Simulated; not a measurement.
# Bilayer T-CdBr2: surface electronic structure, part 3 of 3

Aim: the bands that angle-resolved photoemission would see on bilayer T-CdBr2, and the vacuum level.

DFT, PBEsol, plane-wave PAW, default files, scalar-relativistic (the session's first sound run).

So far, gap on the k-mesh (eV): step 2 (relaxation) 3.07; step 3 (layer-resolved bands, DOS and potential) 3.07.

**4. With spin–orbit coupling**

This step: DFT, PBEsol, plane-wave PAW, default files, with spin-orbit coupling.

Spin–orbit coupling splits and shifts levels of heavy atoms, so the bands are solved again with spinors.

Contents of input.yaml:

```yaml
crystal:
  lattice:
    - [3.95, 0.0, 0.0]
    - [-1.975, 3.420800345, 0.0]
    - [0.0, 0.0, 24.335]
  atoms:
    - { symbol: Br, position: [0.0, 0.0, 0.6883105227] }
    - { symbol: Cd, position: [0.3333333333, 0.6666666667, 0.6244334395] }
    - { symbol: Br, position: [0.6666666667, 0.3333333333, 0.5609501443] }
    - { symbol: Br, position: [0.3333333333, 0.6666666667, 0.4390498557] }
    - { symbol: Cd, position: [0.6666666667, 0.3333333333, 0.3755665605] }
    - { symbol: Br, position: [0.0, 0.0, 0.3116894773] }
kpoints:
  mp_grid: { grid: [12, 12, 1] }
  band_path:
    path:
      - [0.3333333333333, 0.3333333333333, 0.0]
      - [0.0, 0.0, 0.0]
      - [0.5, 0.0, 0.0]
      - [0.3333333333333, 0.3333333333333, 0.0]
    npoints: 20
scf:
  occupations: { method: fermi_dirac, width: 0.02 }
  n_extra_bands: 22
hamiltonian:
  xc: pbesol
  pseudopotentials: { kind: paw_fr }
output:
  forces: true
  write_potential: true
  volumetric_format: []
  fatbands: true
magnetization:
  noncollinear: true
  spin_orbit: true
```

The run is started by

```
$ dft run input.yaml --threads 4 --pin off --max-ram 12288MiB --backend cpu --events-out ev --progress --plain --runs-dir out
```

Numbers of over 12 decimals in the logs are rounded to 6 here.

What it wrote:

```text
[...]
non-collinear run that drives no moment, with spin-orbit: no starting moment large enough to seed its density (crystal.atoms[].spin), no starting occupations that ask for one, no magnetisation constraint and no magnetic field, so the semilocal B_xc is pinned to zero
Crystal: 6 atoms, lattice volume = 328.818 Å³
Basis set: ecut = 420 eV, 6537 PW (Γ), exchange–correlation on 54×54×360 points (8 copies of the dense FFT grid, shifted against one another)
Bands: 90, of which v1, the nominal top of the filled ones, is band 68 counted from 1 (67 counted from 0)
Symmetry: 12 space group operations + 12 with time reversal
[...]
k-points: 19 of 144
Projection manifold: j_resolved (fully-relativistic pseudo-atomic orbitals)
[...]
SCF iter   1: F=—  HF=-27326.683045 eV  |F-HF|=—  |Δ(HF+E_count)|=         —  Δρ=1.85e-2  dr2=2.72e0  dr2_m=0.00e0 (ungated)  ethr=3.10e-3  |M|=0.00e0 ∫|m|=0.00e0 μB  |m|>n=0.0e0 m-floor=0.0e0 τ_xc=0.0e0  β_m=0.30  ⟨swp⟩=11.4  Hψ=5031  notcnv=0  defer=98
[...]
spin=Noncollinear: Resta preconditioning applied to the charge; magnetization (m_x, m_y, m_z) channels mix plain (no charge-response kernel on spin).
SCF iter   2: F=—  HF=-27326.036825 eV  |F-HF|=—  |Δ(HF+E_count)|=   6.46e-1  Δρ=1.11e-2  dr2=7.85e-1  dr2_m=0.00e0 (ungated)  ethr=3.10e-3  |M|=0.00e0 ∫|m|=0.00e0 μB  |m|>n=0.0e0 m-floor=0.0e0 τ_xc=0.0e0  β_m=0.47  ⟨swp⟩=2.0  Hψ=1028  notcnv=0  defer=334
[...]
SCF iter   8: F=-27325.812817 eV  HF=-27325.812817 eV  |F-HF|=4.45e-8  |Δ(HF+E_count)|=   9.15e-7  Δρ=4.24e-6  dr2=6.57e-8  dr2_m=0.00e0 (ungated)  ethr=1.47e-10  |M|=0.00e0 ∫|m|=0.00e0 μB  |m|>n=0.0e0 m-floor=0.0e0 τ_xc=0.0e0  ⟨swp⟩=20.8  Hψ=8335  notcnv=0
SCF 1 converged in 8 iterations: F = -27325.812817 eV  dr2 = 6.57e-8
[...]
SCF converged after 8 iterations
Magnetization: |M| = 0.0000 μB,  M = (+0.0000, +0.0000, +0.0000) μB
Absolute magnetization: 0.0000 μB (∫|m|)
  site 0: m = (+0.0000, +0.0000, +0.0000) μB, |m| = 0.0000 μB  (R = 1.14 Å)
  site 1: m = (+0.0000, +0.0000, +0.0000) μB, |m| = 0.0000 μB  (R = 1.14 Å)
  site 2: m = (+0.0000, +0.0000, +0.0000) μB, |m| = 0.0000 μB  (R = 1.14 Å)
  site 3: m = (+0.0000, +0.0000, +0.0000) μB, |m| = 0.0000 μB  (R = 1.14 Å)
  site 4: m = (+0.0000, +0.0000, +0.0000) μB, |m| = 0.0000 μB  (R = 1.14 Å)
  site 5: m = (+0.0000, +0.0000, +0.0000) μB, |m| = 0.0000 μB  (R = 1.14 Å)
Free energy (F): -27325.812817 eV
[...]
Internal energy: -27325.812817 eV  (E = F + TS)
E sigma→0 (E₀):  -27325.812817 eV
Fermi energy:    0.412629 eV
[...]
--- Forces (eV/Å), atoms counted from 1 ---
  atom   1  Br     0.00000000    -0.00000000     0.06196664
  atom   2  Cd    -0.00000000    -0.00000000     0.04902188
  atom   3  Br    -0.00000000     0.00000000     0.00927571
  atom   4  Br     0.00000000    -0.00000000    -0.00927571
  atom   5  Cd     0.00000000     0.00000000    -0.04902188
  atom   6  Br     0.00000000     0.00000000    -0.06196664
  max |Σ_I F_I| component: 1.39e-17 eV/Å
--- Band table (eV; the first three rows and the last of 19) ---
  k-point 0: bands = [... 64 lower, -1.1285, -1.1285, -1.0467, -1.0467, 1.8688, 1.8688, 2.6013, 2.6013, ... 18 higher]
  k-point 1: bands = [... 64 lower, -1.2242, -1.2242, -1.1392, -1.1392, 2.1460, 2.1460, 2.7610, 2.7610, ... 18 higher]
  k-point 2: bands = [... 64 lower, -1.2818, -1.2818, -1.1767, -1.1767, 2.7048, 2.7048, 3.0414, 3.0414, ... 18 higher]
  k-point 18: bands = [... 64 lower, -1.6500, -1.6500, -1.5730, -1.5730, 3.2773, 3.2773, 3.2794, 3.2794, ... 18 higher]
```

Elapsed: 4.1 min, on 4 threads of Arm Neoverse V1, shared host; peak memory 2.5 GiB; 16 min of CPU time.

Numbers from this step:

* free energy: -27325.8128 eV
* Fermi energy: 0.4126 eV
* gap on the k-mesh: 2.916 eV
* gap on the path: 2.916 eV
* least direct gap on the path: 2.916 eV
* valence top on path: 0 eV
* ionisation potential, upper face: 6.976 eV
* upper vacuum level less the lowest empty level (Kohn–Sham affinity): 4.060 eV
* ionisation potential, lower face: 6.976 eV

Electronic bands along the path, in eV, zero at the valence-band maximum; v1 is the highest filled band, c1 the lowest empty one:

```csv
point,v4,v3,v2,v1,c1,c2
K,-0.60,-0.60,-0.53,-0.53,4.32,4.32
halfway,-0.50,-0.50,-0.17,-0.17,4.23,4.23
Γ,-0.08,-0.08,0.00,0.00,2.92,2.92
halfway,-0.27,-0.27,-0.12,-0.12,4.07,4.07
M,-0.38,-0.38,-0.10,-0.10,3.41,3.41
halfway,-0.47,-0.47,-0.29,-0.29,3.88,3.88
K,-0.60,-0.60,-0.53,-0.53,4.32,4.32
```

The two runs compared:

```csv
quantity,this run,base run,difference
"ionisation potential, upper face (eV)",6.9757,7.1394,-0.164
upper vacuum level less the lowest empty level (Kohn–Sham affinity) (eV),4.0601,4.0682,-0.00810
gap on the k-mesh (eV),2.9156,3.0712,-0.156
```

The two runs differ clearly in the gap on the k-mesh: 2.92 eV against 3.07 eV.

**5. Maps in the surface zone**

This step: DFT, PBEsol, plane-wave PAW, default files, scalar-relativistic.

Analysers record intensity over the zone at fixed energy, so the same weights are taken on a square grid of wave vectors.

Contents of input.yaml:

```yaml
crystal:
  lattice:
    - [3.95, 0.0, 0.0]
    - [-1.975, 3.420800345, 0.0]
    - [0.0, 0.0, 24.335]
  atoms:
    - { symbol: Br, position: [0.0, 0.0, 0.6883105227] }
    - { symbol: Cd, position: [0.3333333333, 0.6666666667, 0.6244334395] }
    - { symbol: Br, position: [0.6666666667, 0.3333333333, 0.5609501443] }
    - { symbol: Br, position: [0.3333333333, 0.6666666667, 0.4390498557] }
    - { symbol: Cd, position: [0.6666666667, 0.3333333333, 0.3755665605] }
    - { symbol: Br, position: [0.0, 0.0, 0.3116894773] }
kpoints:
  mp_grid: { grid: [12, 12, 1] }
scf:
  occupations: { method: fermi_dirac, width: 0.02 }
  n_extra_bands: 11
hamiltonian:
  xc: pbesol
  pseudopotentials: { kind: paw }
output:
  forces: true
  write_potential: true
  volumetric_format: []
  eigenstates:
    kpoints:
      - [0.283954, -0.262091, 0.0]
      - [0.3555586, -0.2978933, 0.0]
      - [0.4271632, -0.3336956, 0.0]
      - [0.4987678, -0.369498, 0.0]
      - [-0.4296276, -0.4053003, 0.0]
      - [-0.358023, -0.4411026, 0.0]
      # [... 113 more points ...]
      - [-0.0716046, 0.0358023, 0.0]
      - [0.0, 0.0, 0.0]
    e_range: [-3.0, 1.5]
    unfold:
      supercell_matrix: [[1, 0, 0], [0, 1, 0], [0, 0, 1]]
      layers:
        axis: 3
        edges: [0.147317, 0.407308, 0.407408, 0.592591, 0.592691, 0.852682]
```

What it wrote:

```text
[...]
Crystal: 6 atoms, lattice volume = 328.818 Å³
Basis set: ecut = 420 eV, 6537 PW (Γ), exchange–correlation on 54×54×360 points (8 copies of the dense FFT grid, shifted against one another)
Bands: 45, of which v1, the nominal top of the filled ones, is band 34 counted from 1 (33 counted from 0)
Symmetry: 12 space group operations
[...]
k-points: 19 of 144
[...]
SCF iter   1: F=—  HF=-27319.123326 eV  |F-HF|=—  |Δ(HF+E_count)|=         —  Δρ=2.51e-3  dr2=2.14e-2  ethr=1.77e-3  ⟨swp⟩=12.1  Hψ=4835  notcnv=0  defer=14
[...]
SCF iter   8: F=-27319.121778 eV  HF=-27319.121778 eV  |F-HF|=7.89e-10  |Δ(HF+E_count)|=   2.58e-8  Δρ=9.43e-7  dr2=5.40e-9  ethr=1.47e-10  ⟨swp⟩=11.7  Hψ=5816  notcnv=0
SCF 1 converged in 8 iterations: F = -27319.121778 eV  dr2 = 5.40e-9
[...]
SCF converged after 8 iterations
Free energy (F): -27319.121778 eV
[...]
Internal energy: -27319.121778 eV  (E = F + TS)
E sigma→0 (E₀):  -27319.121778 eV
Fermi energy:    0.353279 eV
[...]
--- Forces (eV/Å), atoms counted from 1 ---
  atom   1  Br    -0.00000000    -0.00000000     0.06144970
  atom   2  Cd    -0.00000000    -0.00000000     0.04920308
  atom   3  Br     0.00000000     0.00000000     0.00974531
  atom   4  Br     0.00000000    -0.00000000    -0.00974531
  atom   5  Cd     0.00000000     0.00000000    -0.04920308
  atom   6  Br    -0.00000000     0.00000000    -0.06144970
  max |Σ_I F_I| component: 2.08e-17 eV/Å
--- Band table (eV; the first three rows and the last of 19) ---
  k-point 0: bands = [... 30 lower, -1.2901, -1.2901, -1.2090, -1.2090, 1.8622, 2.5939, 4.0014, 4.0431, ... 7 higher]
  k-point 1: bands = [... 30 lower, -1.4688, -1.3892, -1.3046, -1.2115, 2.1393, 2.7542, 4.2836, 4.3424, ... 7 higher]
  k-point 2: bands = [... 30 lower, -1.8605, -1.4321, -1.3436, -1.2231, 2.6985, 3.0361, 4.7799, 4.9649, ... 7 higher]
  k-point 18: bands = [... 30 lower, -1.8289, -1.7070, -1.7070, -1.5921, 3.2759, 3.2759, 5.8120, 6.1799, ... 7 higher]
```

Elapsed: 27 s, on 4 threads; peak memory 1.1 GiB; 1.8 min of CPU time.

Numbers from this step:

| Item | Value |
| --- | --- |
| free energy | -27319.1218 eV |
| Fermi energy | 0.3533 eV |
| gap on the k-mesh | 3.071 eV |
| ionisation potential, upper face | 7.139 eV |
| upper vacuum level less the lowest empty level (Kohn–Sham affinity) | 4.068 eV |
| ionisation potential, lower face | 7.139 eV |

A(k, E = -0.30 eV), top over kx and ky. Zero: valence-band maximum; centre [0, 0, 0]; axes [1, 0, 0], [0, 1, 0].

Values in eV⁻¹, 12 rows by 16 columns, each cell a mean:
```
1.07 1.06 1.04 1.08 1.05 0.96 1.05 1.14 1.14 1.05 0.96 1.05 1.08 1.04 1.06 1.07
1.07 0.90 0.90 1.06 1.08 1.08 1.10 1.16 1.16 1.10 1.08 1.08 1.06 0.90 0.90 1.07
1.07 1.09 1.09 1.09 1.03 0.92 1.02 1.13 1.13 1.02 0.92 1.03 1.09 1.09 1.09 1.07
1.09 1.15 1.16 1.16 1.08 0.92 0.97 1.07 1.07 0.97 0.92 1.08 1.16 1.16 1.15 1.09
0.95 1.09 1.14 1.14 1.10 1.07 1.30 1.43 1.43 1.30 1.07 1.10 1.14 1.14 1.09 0.95
1.07 1.09 0.99 0.94 1.03 1.21 1.55 1.90 1.90 1.55 1.21 1.03 0.94 0.99 1.09 1.07
1.07 1.09 0.99 0.94 1.03 1.21 1.55 1.90 1.90 1.55 1.21 1.03 0.94 0.99 1.09 1.07
0.95 1.09 1.14 1.14 1.10 1.07 1.30 1.43 1.43 1.30 1.07 1.10 1.14 1.14 1.09 0.95
1.09 1.15 1.16 1.16 1.08 0.92 0.97 1.07 1.07 0.97 0.92 1.08 1.16 1.16 1.15 1.09
1.07 1.09 1.09 1.09 1.03 0.92 1.02 1.13 1.13 1.02 0.92 1.03 1.09 1.09 1.09 1.07
1.07 0.90 0.90 1.06 1.08 1.08 1.10 1.16 1.16 1.10 1.08 1.08 1.06 0.90 0.90 1.07
1.07 1.06 1.04 1.08 1.05 0.96 1.05 1.14 1.14 1.05 0.96 1.05 1.08 1.04 1.06 1.07
```
Columns: kx (Å⁻¹) from -1.14 to 1.14; rows upwards: ky (Å⁻¹) from -1.14 to 1.14.

A(k, E = -0.80 eV), top over kx and ky. Zero: valence-band maximum; centre [0, 0, 0]; axes [1, 0, 0], [0, 1, 0].

Values in eV⁻¹, 12 rows by 16 columns, each cell a mean:
```
1.14 0.80 0.72 0.72 0.78 0.82 0.70 0.55 0.55 0.70 0.82 0.78 0.72 0.72 0.80 1.14
1.33 1.02 0.87 0.79 0.73 0.77 0.62 0.49 0.49 0.62 0.77 0.73 0.79 0.87 1.02 1.33
1.05 0.74 0.65 0.68 0.77 0.85 0.76 0.62 0.62 0.76 0.85 0.77 0.68 0.65 0.74 1.05
0.76 0.57 0.50 0.52 0.68 0.97 1.14 1.15 1.15 1.14 0.97 0.68 0.52 0.50 0.57 0.76
0.81 0.63 0.53 0.60 0.82 1.30 1.50 1.77 1.77 1.50 1.30 0.82 0.60 0.53 0.63 0.81
0.77 0.76 0.80 0.90 1.13 1.52 1.81 1.43 1.43 1.81 1.52 1.13 0.90 0.80 0.76 0.77
0.77 0.76 0.80 0.90 1.13 1.52 1.81 1.43 1.43 1.81 1.52 1.13 0.90 0.80 0.76 0.77
0.81 0.63 0.53 0.60 0.82 1.30 1.50 1.77 1.77 1.50 1.30 0.82 0.60 0.53 0.63 0.81
0.76 0.57 0.50 0.52 0.68 0.97 1.14 1.15 1.15 1.14 0.97 0.68 0.52 0.50 0.57 0.76
1.05 0.74 0.65 0.68 0.77 0.85 0.76 0.62 0.62 0.76 0.85 0.77 0.68 0.65 0.74 1.05
1.33 1.02 0.87 0.79 0.73 0.77 0.62 0.49 0.49 0.62 0.77 0.73 0.79 0.87 1.02 1.33
1.14 0.80 0.72 0.72 0.78 0.82 0.70 0.55 0.55 0.70 0.82 0.78 0.72 0.72 0.80 1.14
```
Columns: kx (Å⁻¹) from -1.14 to 1.14; rows upwards: ky (Å⁻¹) from -1.14 to 1.14.

Levels are drawn here with a half width of 0.2 eV, so heights of A(k,E) don't compare between steps with other widths.

In the map at -0.30 eV the intensity peaks 0.16 Å⁻¹ from the map's centre (the map runs past the first zone), and 100 % of the points pass 30 % of that peak; the grid step of 0.11 Å⁻¹ is coarse against sharp contours.

**6. Spin texture**

This step: DFT, PBEsol, plane-wave PAW, default files, with spin-orbit coupling.

Spinor states on a small grid round the zone centre. With an inversion centre and no moments every level is a pair of opposite spins, so no net spin is expected.

Contents of input.yaml:

```yaml
crystal:
  lattice:
    - [3.95, 0.0, 0.0]
    - [-1.975, 3.420800345, 0.0]
    - [0.0, 0.0, 24.335]
  atoms:
    - { symbol: Br, position: [0.0, 0.0, 0.6883105227] }
    - { symbol: Cd, position: [0.3333333333, 0.6666666667, 0.6244334395] }
    - { symbol: Br, position: [0.6666666667, 0.3333333333, 0.5609501443] }
    - { symbol: Br, position: [0.3333333333, 0.6666666667, 0.4390498557] }
    - { symbol: Cd, position: [0.6666666667, 0.3333333333, 0.3755665605] }
    - { symbol: Br, position: [0.0, 0.0, 0.3116894773] }
kpoints:
  mp_grid: { grid: [12, 12, 1] }
  band_path:
    path:
      - [-0.0942993, -0.0345159, 0.0]
      - [-0.0707245, -0.0463034, 0.0]
      - [-0.0471497, -0.0580908, 0.0]
      - [-0.0235748, -0.0698782, 0.0]
      - [0.0, -0.0816656, 0.0]
      - [0.0235748, -0.093453, 0.0]
      # [... 73 more points ...]
      - [0.0707245, 0.0463034, 0.0]
      - [0.0942993, 0.0345159, 0.0]
    npoints: 1
scf:
  occupations: { method: fermi_dirac, width: 0.02 }
  n_extra_bands: 22
hamiltonian:
  xc: pbesol
  pseudopotentials: { kind: paw_fr }
output:
  forces: true
  write_potential: true
  volumetric_format: []
  fatbands: true
magnetization:
  noncollinear: true
  spin_orbit: true
```

What it wrote:

```text
[...]
Crystal: 6 atoms, lattice volume = 328.818 Å³
Basis set: ecut = 420 eV, 6537 PW (Γ), exchange–correlation on 54×54×360 points (8 copies of the dense FFT grid, shifted against one another)
Bands: 90, of which v1, the nominal top of the filled ones, is band 68 counted from 1 (67 counted from 0)
Symmetry: 12 space group operations + 12 with time reversal
[...]
k-points: 19 of 144
Projection manifold: j_resolved (fully-relativistic pseudo-atomic orbitals)
[...]
SCF iter   1: F=—  HF=-27326.683045 eV  |F-HF|=—  |Δ(HF+E_count)|=         —  Δρ=1.85e-2  dr2=2.72e0  dr2_m=0.00e0 (ungated)  ethr=3.10e-3  |M|=0.00e0 ∫|m|=0.00e0 μB  |m|>n=0.0e0 m-floor=0.0e0 τ_xc=0.0e0  β_m=0.30  ⟨swp⟩=11.4  Hψ=5031  notcnv=0  defer=98
[...]
SCF iter   8: F=-27325.812817 eV  HF=-27325.812817 eV  |F-HF|=4.45e-8  |Δ(HF+E_count)|=   9.15e-7  Δρ=4.24e-6  dr2=6.57e-8  dr2_m=0.00e0 (ungated)  ethr=1.47e-10  |M|=0.00e0 ∫|m|=0.00e0 μB  |m|>n=0.0e0 m-floor=0.0e0 τ_xc=0.0e0  ⟨swp⟩=20.8  Hψ=8335  notcnv=0
SCF 1 converged in 8 iterations: F = -27325.812817 eV  dr2 = 6.57e-8
[...]
SCF converged after 8 iterations
Magnetization: |M| = 0.0000 μB,  M = (+0.0000, +0.0000, +0.0000) μB
Absolute magnetization: 0.0000 μB (∫|m|)
  site 0: m = (+0.0000, +0.0000, +0.0000) μB, |m| = 0.0000 μB  (R = 1.14 Å)
  site 1: m = (+0.0000, +0.0000, +0.0000) μB, |m| = 0.0000 μB  (R = 1.14 Å)
  site 2: m = (+0.0000, +0.0000, +0.0000) μB, |m| = 0.0000 μB  (R = 1.14 Å)
  site 3: m = (+0.0000, +0.0000, +0.0000) μB, |m| = 0.0000 μB  (R = 1.14 Å)
  site 4: m = (+0.0000, +0.0000, +0.0000) μB, |m| = 0.0000 μB  (R = 1.14 Å)
  site 5: m = (+0.0000, +0.0000, +0.0000) μB, |m| = 0.0000 μB  (R = 1.14 Å)
Free energy (F): -27325.812817 eV
[...]
Internal energy: -27325.812817 eV  (E = F + TS)
E sigma→0 (E₀):  -27325.812817 eV
Fermi energy:    0.412629 eV
[...]
--- Forces (eV/Å), atoms counted from 1 ---
  atom   1  Br     0.00000000    -0.00000000     0.06196664
  atom   2  Cd    -0.00000000    -0.00000000     0.04902188
  atom   3  Br    -0.00000000     0.00000000     0.00927571
  atom   4  Br     0.00000000    -0.00000000    -0.00927571
  atom   5  Cd     0.00000000     0.00000000    -0.04902188
  atom   6  Br     0.00000000     0.00000000    -0.06196664
  max |Σ_I F_I| component: 1.39e-17 eV/Å
--- Band table (eV; the first three rows and the last of 19) ---
  k-point 0: bands = [... 64 lower, -1.1285, -1.1285, -1.0467, -1.0467, 1.8688, 1.8688, 2.6013, 2.6013, ... 18 higher]
  k-point 1: bands = [... 64 lower, -1.2242, -1.2242, -1.1392, -1.1392, 2.1460, 2.1460, 2.7610, 2.7610, ... 18 higher]
  k-point 2: bands = [... 64 lower, -1.2818, -1.2818, -1.1767, -1.1767, 2.7048, 2.7048, 3.0414, 3.0414, ... 18 higher]
  k-point 18: bands = [... 64 lower, -1.6500, -1.6500, -1.5730, -1.5730, 3.2773, 3.2773, 3.2794, 3.2794, ... 18 higher]
```

It took 5.2 min on 4 threads; peak memory 3 GiB.

Numbers from this step:

```yaml
free_energy: -27325.8128 eV
fermi_energy: 0.4126 eV
gap_on_the_k_mesh: 2.916 eV
ionisation_potential_upper_face: 6.976 eV
upper_vacuum_level_less_the_lowest_empty_level_kohn_sham_affinity: 4.060 eV
ionisation_potential_lower_face: 6.976 eV
```

The spin that the program lists for each member of a degenerate pair is arbitrary, and the pair's sum vanishes, so no texture is drawn.

**7. Another try**

In this try the input is made faulty on purpose, to show what that does.

This step: DFT, PBEsol, plane-wave PAW, default files, scalar-relativistic; changed: magnetization = {"spin_polarized": true, "initial_magnetization": 40}, scf.max_iter = 50.

Contents of input.yaml:

```yaml
crystal:
  lattice:
    - [3.95, 0.0, 0.0]
    - [-1.975, 3.420800345, 0.0]
    - [0.0, 0.0, 24.335]
  atoms:
    - { symbol: Br, position: [0.0, 0.0, 0.6883105227] }
    - { symbol: Cd, position: [0.3333333333, 0.6666666667, 0.6244334395] }
    - { symbol: Br, position: [0.6666666667, 0.3333333333, 0.5609501443] }
    - { symbol: Br, position: [0.3333333333, 0.6666666667, 0.4390498557] }
    - { symbol: Cd, position: [0.6666666667, 0.3333333333, 0.3755665605] }
    - { symbol: Br, position: [0.0, 0.0, 0.3116894773] }
kpoints:
  mp_grid: { grid: [12, 12, 1] }
scf:
  occupations: { method: fermi_dirac, width: 0.02 }
  n_extra_bands: 11
  max_iter: 50
hamiltonian:
  xc: pbesol
  pseudopotentials: { kind: paw }
output:
  forces: true
  write_potential: true
  volumetric_format: []
  dos:
    projected: true
    de: 0.05
    e_range: [-30, 12]
    method: { smearing: { sigma: 0.12, scheme: gaussian } }
magnetization:
  spin_polarized: true
  initial_magnetization: 40
```

What it wrote:

```text
Error: inconsistent input (scf.n_extra_bands): n_bands = 45 cannot host the net starting moment |Σ_I m_I| = 40.0000 μB: with N_el = 68 the majority spin channel must hold (N_el + |M|)/2 = 54.0000 electrons at no more than one per band — at least 54 bands (45 bands cap the reachable moment at 2·n_bands − N_el = 22.0000 μB); raise scf.n_extra_bands until at least 54 bands are solved (omitted, it auto-derives to 65) or lower the seeds (crystal.atoms[].spin / magnetization.per_species / magnetization.initial_magnetization)
```

Wall time 0.1 s (4 threads); peak memory 0.074 GiB.

The run ended with an error.

The program's message: “Error: inconsistent input (scf.n_extra_bands): n_bands = 45 cannot host the net starting moment |Σ_I m_I| = 40.0000 μB: with N_el = 68 the majority spin channel must hold (N_el + |M|)/2 = 54.0000 elec …”

The change that led to it: magnetization.

**8. Outcome**

```yaml
ionisation_potential: 7.14 eV
electron_affinity_kohn_sham: 4.07 eV
```

**Reading.** The valence top of bilayer T-CdBr2 lies 7.14 eV below the vacuum and the lowest empty level 4.07 eV without spin–orbit coupling (6.98 and 4.06 eV with it). The gap on the path is nearly direct (the least direct gap, at Γ, is within 0.03 eV); with spin–orbit coupling it is direct at Γ, 2.92 eV. At 21.2 eV the valence spectrum has its highest listed peaks within 10.8 eV at 0.4 eV (Br 4p), 1.4 eV (Br 4p), 3.5 eV (Br 4p) and 6.7 eV (Cd 4d). At 1486.7 eV the valence spectrum has its highest listed peak within 13 eV at 6.7 eV (Cd 4d). The shell named is the one with most of the intensity, cross sections included, not always the one with most states there. In the main run, from 1486.7 eV towards hard X-rays the Br 4s share grows by 32 points, as its cross section falls more slowly with photon energy than those of the shells it gains on. With spin-orbit coupling on, the ionisation potential moves from 7.14 to 6.98 eV. The in-plane lattice is the parent's, not this functional's own, and band edges are sensitive to such strain. Semilocal functionals put filled localised shells such as Cd 4d too near the top of the filled states. The affinity uses the Kohn–Sham gap, which is too small, so the true affinity is lower and the true ionisation potential usually higher.

[Logs are printed without paths, hosts, clocks, repeated set-up lines and the standing remarks that a program may print on its own settings, such as how far it seeks lower states.]

[Hosts, paths, dates, database ids (printed as entryN), source tags and the programs' standing remarks are cut or masked in the printed files.]

[Maps of the electrostatic potential energy from the program leave out the sawtooth potential of an applied field or a dipole correction, so their vacuum need not be flat; work functions include it.]
